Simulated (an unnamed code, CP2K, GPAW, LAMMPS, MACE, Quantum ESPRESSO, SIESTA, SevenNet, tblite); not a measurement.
# SIESTA runs on glassy 52SiO2-24B2O3-12Na2O-12CaO (mol %) (84 atoms)

Wanted: SIESTA inputs and outputs for glassy 52SiO2-24B2O3-12Na2O-12CaO (mol %) (84 atoms), checked against a plane-wave reference.

Calculated with SIESTA 5.4.2; the method is named at each step.

## (1) The structure

The cell holds 84 atoms: 13 Si, 12 B, 6 Na, 3 Ca and 50 O. Cell: a = 9.907 Å, b = 9.907 Å, c = 9.907 Å, α = 90.0°, β = 90.0°, γ = 90.0°. 84 atoms (13 Si, 12 B, 6 Na, 3 Ca, 50 O) placed at random at 2.3 g/cm³, melted at 3000 K for 20 ps at fixed volume with the Buckingham and Coulomb pair potential of Guillot and Sator (Geochim. Cosmochim. Acta 71, 1249 (2007)) with the boron terms of Wang et al. (J. Non-Cryst. Solids 498, 294 (2018)). Quenched from 3000 K to 300 K at 50 K/ps and fixed volume, held 10 ps at zero pressure.

The yardstick, on the same geometry:

| Property | Result |
| --- | --- |
| method | Kohn-Sham DFT, PBE, SSSP efficiency 1.3.0 pseudopotentials, plane waves (Quantum ESPRESSO 7.5); sssp-pbe-1.3.0-efficiency, cutoffs 60/480 Ry, Γ point |
| r.m.s. force component | 1.157 eV/Å |
| longest force | 5.224 eV/Å |
| pressure | 0.9523 GPa |
| gap (highest filled to lowest empty level) | 3.291 eV |
| time | 1.8 min on 4 MPI ranks of Arm Neoverse V2, shared host |
| CPU time | 7.1 min |

## (2) PBE, DZP, shift 0.01 Ry, mesh 500 Ry

Method: Kohn-Sham DFT, PBE, PseudoDojo 0.4.1 norm-conserving pseudopotentials (converted to PSML), numerical atomic orbitals (DZP), diagonalisation.

The .psml files are PseudoDojo norm-conserving potentials that we converted to this format, checked against plane waves on the same files for H, C, O, Si, Ge and Ca alone.

Contents of input.fdf:

```
SystemLabel cell
NumberOfAtoms 84
NumberOfSpecies 5
%block ChemicalSpeciesLabel
  1 14 Si
  2 5 B
  3 11 Na
  4 20 Ca
  5 8 O
%endblock ChemicalSpeciesLabel
LatticeConstant 1.0 Ang
%block LatticeVectors
  9.90728 0.00000 0.00000
  0.00000 9.90728 0.00000
  0.00000 0.00000 9.90728
%endblock LatticeVectors
PAO.BasisSize DZP
PAO.EnergyShift 0.01 Ry
XC.Functional GGA
XC.Authors PBE
MeshCutoff 500 Ry
%block kgrid_Monkhorst_Pack
  1 0 0 0.0
  0 1 0 0.0
  0 0 1 0.0
%endblock kgrid_Monkhorst_Pack
SolutionMethod diagon
OccupationFunction FD
ElectronicTemperature 580 K
SCF.Mixer.Method Pulay
SCF.Mixer.Weight 0.15
SCF.Mixer.History 8
SCF.Mix Hamiltonian
MaxSCFIterations 300
SCF.DM.Tolerance 1e-04
SCF.H.Tolerance 1.0e-3 eV
WriteForces T
Write.HirshfeldPop T
Write.VoronoiPop T
Write.DM F
Write.H F
XML.Write F
AtomicCoordinatesFormat Fractional
%block AtomicCoordinatesAndAtomicSpecies
  0.91329 0.87729 0.51821 1
  0.28364 0.44892 0.04252 1
  0.76891 0.23315 0.78976 1
  0.75657 0.84944 0.99369 1
  0.96153 0.08840 0.30166 1
  0.07985 0.37522 0.41590 1
  0.26438 0.74086 0.70648 1
  0.50762 0.04598 0.76513 1
  0.55634 0.61140 0.42771 1
  0.09841 0.95956 0.03928 1
  0.47332 0.26262 0.17180 1
  0.76253 0.35579 0.08013 1
  0.82033 0.48194 0.59258 1
  0.92469 0.99906 0.79628 2
  0.32385 0.87648 0.96484 2
  0.39878 0.27154 0.67206 2
  0.44658 0.86705 0.55340 2
  0.63386 0.58640 0.94594 2
  0.03174 0.45467 0.15026 2
  0.55430 0.02056 0.06585 2
  0.35999 0.71004 0.15603 2
  0.99883 0.70910 0.02712 2
  0.37898 0.37256 0.44198 2
  0.39136 0.52116 0.81322 2
  0.98855 0.66030 0.74491 2
  0.17334 0.05206 0.59746 3
  0.12968 0.24504 0.87411 3
  0.09602 0.71436 0.28266 3
  0.22364 0.63931 0.43682 3
  0.82480 0.57636 0.26565 3
  0.27451 0.00288 0.30895 3
  0.59630 0.88522 0.31065 4
  0.63776 0.13385 0.47312 4
  0.67527 0.74001 0.67892 4
  0.34435 0.77851 0.27401 5
  0.68113 0.53276 0.51128 5
  0.37672 0.13781 0.71420 5
  0.91708 0.72459 0.45153 5
  0.39001 0.30809 0.30752 5
  0.44616 0.28602 0.54026 5
  0.96044 0.91389 0.67589 5
  0.51904 0.74997 0.50895 5
  0.40130 0.78763 0.04133 5
  0.72486 0.49871 0.00599 5
  0.87745 0.78092 0.08057 5
  0.26786 0.52506 0.89477 5
  0.11027 0.67996 0.67943 5
  0.62847 0.32308 0.16727 5
  0.50788 0.02778 0.93218 5
  0.37881 0.62417 0.70798 5
  0.40306 0.38061 0.75954 5
  0.89617 0.14026 0.75649 5
  0.43100 0.50768 0.43501 5
  0.95074 0.41953 0.50606 5
  0.31895 0.57565 0.14361 5
  0.51011 0.89980 0.69336 5
[... 24 atom lines left out ...]
  0.63788 0.14251 0.74242 5
  0.04746 0.21678 0.37056 5
  0.59362 0.64357 0.27115 5
  0.01084 0.57991 0.08135 5
%endblock AtomicCoordinatesAndAtomicSpecies
```

Command:

```
$ OMP_NUM_THREADS=1 mpirun -np 2 siesta < input.fdf > output.txt
```

Output:

```text
Version         : 5.4.2
reinit: System Name:
reinit: System Label: cell
initatom: Reading input for the pseudopotentials and atomic orbitals ----------
Species number:   1 Atomic number:   14 Label: Si
Species number:   2 Atomic number:    5 Label: B
Species number:   3 Atomic number:   11 Label: Na
Species number:   4 Atomic number:   20 Label: Ca
Species number:   5 Atomic number:    8 Label: O
Ground state valence configuration (from tables):   3s02  3p02  3d00  4f00
Ground state valence configuration (from tables):   2s02  2p01  3d00  4f00
Ground state valence configuration (from tables):   3s01  3p00  3d00  4f00
Ground state valence configuration (from tables):   4s02  4p00  3d00  4f00
Ground state valence configuration (from tables):   2s02  2p04  3d00  4f00
---- Processing specs for species: Si
GGA--PBE XC_GGA_X_PBE--XC_GGA_C_PBE pb
---- Processing specs for species: B
GGA--PBE XC_GGA_X_PBE--XC_GGA_C_PBE pb
---- Processing specs for species: Na
GGA--PBE XC_GGA_X_PBE--XC_GGA_C_PBE pb
Semicore shell(s) with  8 electrons included in the valence for Na
---- Processing specs for species: Ca
GGA--PBE XC_GGA_X_PBE--XC_GGA_C_PBE pb
Semicore shell(s) with  8 electrons included in the valence for Ca
---- Processing specs for species: O
GGA--PBE XC_GGA_X_PBE--XC_GGA_C_PBE pb
Semicore shell(s): 2s 2p
Fallback to non-perturbative polarization scheme for Na
Please see the manual if this is not desired in principle
Semicore shell(s): 3s 3p
Fallback to non-perturbative polarization scheme for Ca
Please see the manual if this is not desired in principle
Si pseudopotential only contains V_ls up to l=2 -- lmxkb reset.
B pseudopotential only contains V_ls up to l=1 -- lmxkb reset.
Na pseudopotential only contains V_ls up to l=1 -- lmxkb reset.
O pseudopotential only contains V_ls up to l=2 -- lmxkb reset.
Using PAO.SplitTailNorm
%block ChemicalSpeciesLabel
    1   14 Si                      # Species index, atomic number, species label
[... lines left out ...]
Total number of electrons:   472.000000
[... lines left out ...]
outcell: Cell volume (Ang**3)        :    972.4411
Gamma-point calculation with interaction between periodic images
Some features might not work optimally:
e.g. DM initialization from atomic data
Gamma-point calculation with interaction between periodic images
Some features might not work optimally:
e.g. DM initialization from atomic data
new_DM -- step:     1
Initializing Density Matrix...
Attempting to read DM from file... Failed...
DM filled with atomic data:
InitMesh: MESH = 144 x 144 x 144 = 2985984
InitMesh: Mesh cutoff (required, used) =   500.000   583.873 Ry
stepf: Fermi-Dirac step function
        iscf     Eharris(eV)        E_KS(eV)     FreeEng(eV)     dDmax    Ef(eV) dHmax(eV)
   scf:    1   -35455.516103   -35590.497105   -35590.497105  1.825029 -7.492260 11.041489
   scf:    2   -35643.518795   -35619.046516   -35619.046516  0.133599 -4.409945  6.883748
   scf:    3   -35642.459296   -35637.392587   -35637.392587  0.199838 -4.562054  1.530704
[...]
scf:   11   -35637.874581   -35637.874579   -35637.874579  0.000132 -4.614265  0.001562
   scf:   12   -35637.874580   -35637.874579   -35637.874579  0.000072 -4.614181  0.000658
SCF Convergence by DM+H criterion
max |DM_out - DM_in|         :     0.0000718838
max |H_out - H_in|      (eV) :     0.0006575841
SCF cycle converged after 12 iterations
Using DM_out to compute the final energy and forces
siesta: E_KS(eV) =           -35637.8746
siesta: E_KS - E_eggbox =    -35637.8746
siesta: Atomic forces (eV/Ang):
     1   -0.912656   -2.086866    0.163191
     2   -1.827838    3.075266    0.058004
     3    0.051951   -2.253336    2.336324
[...]
83    1.329085    0.438827    1.180856
    84   -0.077243   -0.636240    1.544041
----------------------------------------
   Tot    0.013279   -0.015403    0.023305
----------------------------------------
   Max    4.732443
   Res    1.235218    sqrt( Sum f_i^2 / 3N )
----------------------------------------
   Max    4.732443    constrained
Stress tensor Voigt[x,y,z,yz,xz,xy] (kbar):      -18.84      -34.05      -38.10       13.36       10.76       10.59
(Free)E + p*V (eV/cell)   -35619.4661
Target enthalpy (eV/cell)   -35637.8746
siesta: Program's energy decomposition (eV):
siesta: Ebs     =     -8233.212359
siesta: Eions   =     51088.446421
siesta: Ena     =      7223.771621
siesta: Ekin    =     22299.166882
siesta: Enl     =     -5632.102717
siesta: DEna    =       -15.856505
siesta: DUscf   =        28.839672
siesta: Ex      =     -7887.190965
siesta: Ec      =      -566.056147
siesta: Exc     =     -8453.247112
siesta: Eharris =    -35637.874580
siesta: Etot    =    -35637.874579
siesta: FreeEng =    -35637.874579
siesta: Final energy (eV):
siesta:  Band Struct. =   -8233.212359
siesta:       Kinetic =   22299.166882
siesta:       Hartree =   12383.336101
siesta:         Exch. =   -7887.190965
siesta:         Corr. =    -566.056147
siesta:   Exch.-corr. =   -8453.247112
siesta:  Ion-electron =  -45744.556466
siesta:       Ion-ion =  -16122.573984
siesta:         Total =  -35637.874579
siesta:         Fermi =      -4.614181
siesta: Stress tensor (static) (eV/Ang**3):
siesta:    -0.011759    0.006610    0.006717
siesta:     0.006610   -0.021250    0.008336
siesta:     0.006717    0.008336   -0.023781
siesta: Cell volume =        972.441113 Ang**3
siesta: Pressure (static):
siesta:                Solid            Molecule  Units
siesta:           0.00020618          0.00022935  Ry/Bohr**3
siesta:           0.01893018          0.02105790  eV/Ang**3
siesta:          30.32949694         33.73847074  kBar
    Orbital volume contribution        =          37.988112 eV
    (Free)E + p_basis*V_orbitals       =      -35599.886467 eV
    (Free)Eharris+ p_basis*V_orbitals  =      -35599.886467 eV
Hirshfeld Atomic Populations:
Atom #   charge [q] valence [e]  Species
     1     0.292061    3.707939  Si
     2     0.391256    3.608744  Si
     3     0.428869    3.571131  Si
[...]
14     0.169312    2.830688  B
    15     0.214292    2.785708  B
    16     0.202016    2.797984  B
[...]
26     0.314313    8.685687  Na
    27     0.343259    8.656741  Na
    28     0.235813    8.764187  Na
[...]
32     0.448964    9.551036  Ca
    33     0.524964    9.475036  Ca
    34     0.440764    9.559236  Ca
    35    -0.325217    6.325217  O
    36    -0.172245    6.172245  O
    37    -0.172835    6.172835  O
[...]
--------------------
 Total     0.000004
Voronoi Atomic Populations:
Atom #   charge [q] valence [e]  Species
[...]
12     0.501537    3.498463  Si
    13     0.542080    3.457920  Si
[...]
24     0.226345    2.773655  B
    25     0.291270    2.708730  B
[...]
30     0.228502    8.771498  Na
    31     0.292379    8.707621  Na
    32     0.415072    9.584928  Ca
    33     0.475510    9.524490  Ca
    34     0.376270    9.623730  Ca
[...]
83    -0.427260    6.427260  O
    84    -0.247501    6.247501  O
--------------------
 Total     0.000004
```

Banners, paths, timers and routine set-up lines are dropped from the logs unmarked, and long logs keep their key lines alone; longer cuts are marked.

Compared with the plane-wave run:

| Quantity | Value |
| --- | --- |
| r.m.s. force component | 1.235 eV/Å |
| r.m.s. difference of force components | 197.2 meV/Å |
| longest difference of force vectors | 1323 meV/Å |
| force difference over r.m.s. force | 17.04 % |
| slope of forces against the reference's | 1.055 |
| correlation of force components | 0.9885 |
| gap (highest filled to lowest empty level) | 3.091 eV |
| gap difference | -0.2 eV |
| pressure | 3.033 GPa |
| pressure difference | 2.081 GPa |

Length of the force difference by element (eV/Å):

| element | atoms | mean | most |
| --- | --- | --- | --- |
| B | 12 | 0.20 | 0.41 |
| Ca | 3 | 0.88 | 1.3 |
| Na | 6 | 0.10 | 0.20 |
| O | 50 | 0.29 | 0.82 |
| Si | 13 | 0.27 | 0.45 |

Levels nearest the highest filled one (eV from it): -0.98, -0.85, -0.79, -0.75, -0.68, -0.66, -0.58, -0.44, -0.43, -0.33, -0.18, 0.00, 3.09, 4.07, 4.21, 4.60, 4.90, 5.02, 5.29, 5.44, 5.56, 5.60, 5.74, 5.89.

The surroundings of Ca34, one of the 3 Ca atoms, nearest first, numbered as they follow in the input and with coordinates relative to it.

| atom | x | y | z | distance (Å) | bonds | Hirshfeld charge (e) | Fx | Fy | Fz (eV/Å) |
| --- | --- | --- | --- | --- | --- | --- | --- | --- | --- |
| Ca34 | 0.00 | 0.00 | 0.00 | 0.00 | 6 | 0.44 | 0.86 | 1.10 | 0.98 |
| O56 | -1.64 | 1.58 | 0.14 | 2.28 | 3 | -0.19 | 0.08 | 0.47 | 0.57 |
| O42 | -1.55 | 0.10 | -1.68 | 2.29 | 4 | -0.17 | 1.32 | -1.02 | -0.52 |
| O76 | 0.04 | -0.20 | 2.42 | 2.42 | 3 | -0.18 | -0.96 | 0.05 | -0.39 |
| O64 | 1.98 | -1.40 | 0.16 | 2.42 | 3 | -0.15 | -1.25 | -0.47 | -0.38 |
| O73 | 0.84 | 1.78 | -1.61 | 2.54 | 4 | -0.35 | -3.62 | 0.77 | -0.06 |
| O36 | 0.06 | -2.05 | -1.66 | 2.64 | 4 | -0.17 | 2.03 | -0.39 | 1.59 |
| B17 | -2.27 | 1.26 | -1.24 | 2.87 | 4 | 0.16 | 0.25 | 2.20 | 0.00 |
| O74 | 1.34 | 1.92 | 1.81 | 2.96 | 2 | -0.22 | -2.43 | -0.44 | 0.37 |

Forces lie 17 % from the reference's.

The difference per atom is largest on Ca (0.88 eV/Å on average, against 0.29 on O).

## (3) BLYP, PBE potentials, DZP, shift 0.01 Ry, mesh 500 Ry

Method: Kohn-Sham DFT, BLYP, PseudoDojo 0.4.1 norm-conserving pseudopotentials (converted to PSML), numerical atomic orbitals (DZP), diagonalisation.

input.fdf: that of step 2 with these lines changed.

```diff
@@ -19,3 +19,3 @@
 XC.Functional GGA
-XC.Authors PBE
+XC.Authors BLYP
 MeshCutoff 500 Ry
```

Output:

```text
Version         : 5.4.2
reinit: System Name:
reinit: System Label: cell
initatom: Reading input for the pseudopotentials and atomic orbitals ----------
Species number:   1 Atomic number:   14 Label: Si
Species number:   2 Atomic number:    5 Label: B
Species number:   3 Atomic number:   11 Label: Na
Species number:   4 Atomic number:   20 Label: Ca
Species number:   5 Atomic number:    8 Label: O
Ground state valence configuration (from tables):   3s02  3p02  3d00  4f00
Ground state valence configuration (from tables):   2s02  2p01  3d00  4f00
[... lines left out ...]
SCF Convergence by DM+H criterion
[... lines left out ...]
SCF cycle converged after 12 iterations
[... lines left out ...]
   Max    4.751444
[... lines left out ...]
   Max    4.751444    constrained
Stress tensor Voigt[x,y,z,yz,xz,xy] (kbar):      -50.27      -65.98      -70.07       14.32       11.09       10.49
[... lines left out ...]
siesta: FreeEng =    -35603.206184
[... lines left out ...]
siesta:         Fermi =      -3.925704
[... lines left out ...]
siesta:          62.10620748         66.28829276  kBar
[... lines left out ...]
    (Free)E + p_basis*V_orbitals       =      -35565.685942 eV
    (Free)Eharris+ p_basis*V_orbitals  =      -35565.685943 eV
Hirshfeld Atomic Populations:
Atom #   charge [q] valence [e]  Species
     1     0.321645    3.678355  Si
     2     0.422887    3.577113  Si
     3     0.458374    3.541626  Si
[...]
14     0.191673    2.808327  B
    15     0.236554    2.763446  B
    16     0.221912    2.778088  B
[...]
26     0.333962    8.666038  Na
    27     0.363774    8.636226  Na
    28     0.256179    8.743821  Na
[...]
32     0.480526    9.519474  Ca
    33     0.553401    9.446599  Ca
    34     0.478796    9.521204  Ca
    35    -0.340274    6.340274  O
    36    -0.191895    6.191895  O
    37    -0.189822    6.189822  O
[...]
--------------------
 Total    -0.000008
Voronoi Atomic Populations:
Atom #   charge [q] valence [e]  Species
[...]
12     0.527144    3.472856  Si
    13     0.567447    3.432553  Si
[...]
24     0.252674    2.747326  B
    25     0.313664    2.686336  B
[...]
30     0.255426    8.744574  Na
    31     0.314760    8.685240  Na
    32     0.440590    9.559410  Ca
    33     0.500973    9.499027  Ca
    34     0.406991    9.593009  Ca
[...]
83    -0.443552    6.443552  O
    84    -0.264311    6.264311  O
--------------------
 Total    -0.000009
```

Numbers from this run, and their distance from the reference:

| Item | Value |
| --- | --- |
| r.m.s. force component | 1.248 eV/Å |
| r.m.s. difference of force components | 222.4 meV/Å |
| longest difference of force vectors | 1358 meV/Å |
| force difference over r.m.s. force | 19.22 % |
| slope of forces against the reference's | 1.063 |
| correlation of force components | 0.9858 |
| gap (highest filled to lowest empty level) | 3.126 eV |
| gap difference | -0.1645 eV |
| pressure | 6.211 GPa |
| pressure difference | 5.258 GPa |

Against the first run (17 %), the force difference from the reference is 19 %; the model has changed, so this is no error of the program alone.

The difference per atom is largest on Ca (0.91 eV/Å on average, against 0.36 on O).

(Continued in part 2 of 2.)

[Also dropped from logs without a mark: logging warnings of Python, and SIESTA's first energy breakdown and zero terms.]

[Logs are printed without paths, hosts, clocks, repeated set-up lines and the standing remarks that a program may print on its own settings, such as how far it seeks lower states.]

[Hosts, paths, dates, database ids (printed as entryN), source tags and the programs' standing remarks are cut or masked in the printed files.]
